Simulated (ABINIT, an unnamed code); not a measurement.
Two runs on GaS (P6_3/mmc).

```cif
data_structure
_symmetry_space_group_name_H-M 'P 1'
_symmetry_Int_Tables_number 1
_cell_length_a 3.5850
_cell_length_b 3.5850
_cell_length_c 15.5000
_cell_angle_alpha 90.000
_cell_angle_beta 90.000
_cell_angle_gamma 120.000
_cell_volume 172.52
loop_
_atom_site_label
_atom_site_type_symbol
_atom_site_fract_x
_atom_site_fract_y
_atom_site_fract_z
_atom_site_occupancy
Ga1 Ga 0.33333 0.66667 0.17000 1
Ga2 Ga 0.66667 0.33333 0.67000 1
Ga3 Ga 0.33333 0.66667 0.33000 1
Ga4 Ga 0.66667 0.33333 0.83000 1
S5 S 0.33333 0.66667 0.60000 1
S6 S 0.66667 0.33333 0.10000 1
S7 S 0.33333 0.66667 0.90000 1
S8 S 0.66667 0.33333 0.40000 1
```

The cell and positions come from the Crystallography Open Database and are kept as given unless a step says otherwise.

The first (ABINIT, G0W0 on PBE, norm-conserving files, 3×3×1 mesh, 188 bands, screening to 141.5 eV, Godby-Needs plasmon pole) moved the gap on the mesh from 1.64 eV to 2.77 eV.

What gap does the second give (ABINIT, G0W0 on PBE, norm-conserving files, 3×3×1 mesh, 188 bands, screening to 141.5 eV, Engel-Farid plasmon pole)?

2.76 eV, that is −0.005 eV from the first. These two treatments agree here; that need not hold for other pole counts or grids.

In the G0W0 run levels were corrected at 1 k point alone, so a gap called «on the mesh» is the least over those, and an edge elsewhere would be missed.

A denser mesh or path gives a starting gap of 1.58 eV: the GW mesh misses a band edge, so its gaps are not the fundamental one.

Wall times in the study that this comes from, which may hold more runs than are used here (ABINIT, PBE, GaS, 8 atoms, cutoff 45 Ha), on shared hosts:

| run | k-mesh | bands | screening cutoff | frequencies | hardware | runs | wall time |
| --- | --- | --- | --- | --- | --- | --- | --- |
| SCF | 6×6×2 | – | – | – | 8 MPI ranks of Intel Xeon 6975P-C (Granite Rapids) | 1 | 2.4 min |
| states at fixed density | 3×3×1 | 422 | – | – | 3 MPI ranks × 2 threads of Intel Xeon 6975P-C (Granite Rapids) | 1 | 6.3 min |
| screening | 3×3×1 | 188 | 5.2 Ha | plasmon pole | 8 MPI ranks of Intel Xeon 6975P-C (Granite Rapids) | 1 | 94 s |
| G0W0 self-energy | 3×3×1 | 188 | 5.2 Ha | plasmon pole | 8 MPI ranks of Intel Xeon 6975P-C (Granite Rapids) | 2 | 13 to 14 s each |

Each time is that of one step. Some steps read the files of earlier runs, which need not all be listed here.

[Paths, hosts, dates, memory and timing lines, banners, echoed tables and standing remarks are left out of the program output.]

[Logs are printed without paths, hosts, clocks, repeated set-up lines and the standing remarks that a program may print on its own settings, such as how far it seeks lower states.]

[Runs of the session that timed out or met a known fault of the program may be left out.]

[Hosts, paths, dates, database ids (printed as entryN), source tags and the programs' standing remarks are cut or masked in the printed files.]

[G0W0 gaps are taken among the corrected bands and points alone; a level outside them can change the order at an edge.]

[Where the unnamed code stands beside ABINIT at settings called matched, ABINIT's density can come from a denser mesh and the files from another edition; pairs whose starting gaps differed by over 0.03 eV were left out, so agreement reads better than it is.]
